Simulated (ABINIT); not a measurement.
Two runs on KF (Carobbiite).

It takes space group Fm-3m (No. 225, cubic). Conventional cell: a = 5.344 Å, b = 5.344 Å, c = 5.344 Å, α = 90.00°, β = 90.00°, γ = 90.00°. Nearest to K lie 6 F at 2.67 Å. F has 6 K at 2.67 Å nearest. Farther neighbours and most contacts between anions are not listed.

```cif
data_structure
_symmetry_space_group_name_H-M 'P 1'
_symmetry_Int_Tables_number 1
_cell_length_a 3.7786
_cell_length_b 3.7786
_cell_length_c 3.7786
_cell_angle_alpha 60.000
_cell_angle_beta 60.000
_cell_angle_gamma 60.000
_cell_volume 38.15
loop_
_atom_site_label
_atom_site_type_symbol
_atom_site_fract_x
_atom_site_fract_y
_atom_site_fract_z
_atom_site_occupancy
K1 K 0.00000 0.00000 0.00000 1
F2 F 0.50000 0.50000 0.50000 1
```

The cell and positions come from the Crystallography Open Database and are kept as given unless a step says otherwise.

The first (ABINIT, G0W0 on PBE, norm-conserving files, 4×4×4 mesh, 147 bands, screening to 195.9 eV, Godby-Needs plasmon pole) moved the gap on the mesh from 6.20 eV to 9.59 eV.

Question: What gap does the second give (ABINIT, evGW on PBE, norm-conserving files, 4×4×4 mesh, 147 bands, screening to 195.9 eV, Godby-Needs plasmon pole, carried to self-consistency)?

11.19 eV, that is +1.60 eV from the first. Updating W too weakens the screening and widens the gap further.

The 4×4×4 mesh is coarse for this cell, which bears on the long-range parts of exchange and screening.

In the updated screening the q = 0 part is built from Kohn-Sham bands under a rigid shift, the other q from the quasiparticle levels.

Measured cost of this study's runs, whether or not they are used above (ABINIT, PBE, KF, 2 atoms, cutoff 36 Ha), all on 8 MPI ranks of Intel Xeon 6975P-C (Granite Rapids), shared host:

| run | k-mesh | bands | screening cutoff | frequencies | runs | wall time |
| --- | --- | --- | --- | --- | --- | --- |
| SCF | 6×6×6 | – | – | – | 1 | 3.8 s |
| states at fixed density | 4×4×4 | 155 | – | – | 1 | 13 s |
| screening | 4×4×4 | 147 | 7.2 Ha | plasmon pole | 1 | 11 s |
| G0W0 self-energy | 4×4×4 | 147 | 7.2 Ha | plasmon pole | 1 | 4.5 s |
| screening, one cycle | 4×4×4 | 147 | 7.2 Ha | plasmon pole | 8 | 2.8 to 10 s each |
| evGW self-energy, one cycle | 4×4×4 | 147 | 7.2 Ha | plasmon pole | 4 | 78 s each |

Each time is that of one step. Some steps read the files of earlier runs, which need not all be listed here.

[Paths, hosts, dates, memory and timing lines, banners, echoed tables and standing remarks are left out of the program output.]

[Logs are printed without paths, hosts, clocks, repeated set-up lines and the standing remarks that a program may print on its own settings, such as how far it seeks lower states.]

[Runs of the session that timed out or met a known fault of the program may be left out.]

[Hosts, paths, dates, database ids (printed as entryN), source tags and the programs' standing remarks are cut or masked in the printed files.]

[G0W0 gaps are taken among the corrected bands and points alone; a level outside them can change the order at an edge.]

[Where the unnamed code stands beside ABINIT at settings called matched, ABINIT's density can come from a denser mesh and the files from another edition; pairs whose starting gaps differed by over 0.03 eV were left out, so agreement reads better than it is.]
